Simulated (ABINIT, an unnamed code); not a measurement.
Two runs on SrTaNO2 (Pmm2).

```xyz
5
Lattice="4.0555 0.0000 0.0000 0.0000 4.0979 0.0000 0.0000 0.0000 4.0757" Properties=species:S:1:pos:R:3 pbc="T T T"
Sr    0.0000    0.0000    0.0182
Ta    2.0277    2.0489    2.0840
N     2.0277    0.0000    1.9610
O     0.0000    2.0489    2.0576
O     2.0277    2.0489    4.0685
```

The cell and positions are those that the Materials Project relaxed with its own functionals (PBE, PBE+U or r2SCAN), kept fixed. Spin-orbit coupling is left out unless a run names it.

The first (ABINIT, G0W0 on LDA, norm-conserving files, 2×2×2 mesh, 64 bands, screening to 114.3 eV, Godby-Needs plasmon pole) moved the gap on the mesh from 0.71 eV to 1.63 eV.

Q: What gap does the second give (ABINIT, one-shot COHSEX on LDA, norm-conserving files, 2×2×2 mesh, 64 bands, screening to 114.3 eV, static)?

2.25 eV, that is +0.62 eV from the first. The static limit lacks the factor Z and usually overshoots.

In the one-shot COHSEX run levels were corrected at 2 k points alone, so a gap called «on the mesh» is the least over those, and an edge elsewhere would be missed.

The 2×2×2 mesh is coarse for this cell, which bears on the long-range parts of exchange and screening.

Wall times in the study that this comes from, which may hold more runs than are used here (ABINIT, LDA, SrTaNO2, 5 atoms, cutoff 36 Ha), all on 4 MPI ranks of Arm Neoverse V2, shared host:

| run | k-mesh | bands | screening cutoff | frequencies | wall time |
| --- | --- | --- | --- | --- | --- |
| SCF | 6×6×6 | – | – | – | 1.8 min |
| states at fixed density | 2×2×2 | 142 | – | – | 56 s |
| screening | 2×2×2 | 64 | 4.2 Ha | plasmon pole | 13 s |
| G0W0 self-energy | 2×2×2 | 64 | 4.2 Ha | plasmon pole | 5.1 s |
| one-shot COHSEX self-energy | 2×2×2 | 64 | 4.2 Ha | – | 3.8 s |

Each time is that of one step. Some steps read the files of earlier runs, which need not all be listed here.

[Paths, hosts, dates, memory and timing lines, banners, echoed tables and standing remarks are left out of the program output.]

[Logs are printed without paths, hosts, clocks, repeated set-up lines and the standing remarks that a program may print on its own settings, such as how far it seeks lower states.]

[Runs of the session that timed out or met a known fault of the program may be left out.]

[Hosts, paths, dates, database ids (printed as entryN), source tags and the programs' standing remarks are cut or masked in the printed files.]

[G0W0 gaps are taken among the corrected bands and points alone; a level outside them can change the order at an edge.]

[Where the unnamed code stands beside ABINIT at settings called matched, ABINIT's density can come from a denser mesh and the files from another edition; pairs whose starting gaps differed by over 0.03 eV were left out, so agreement reads better than it is.]
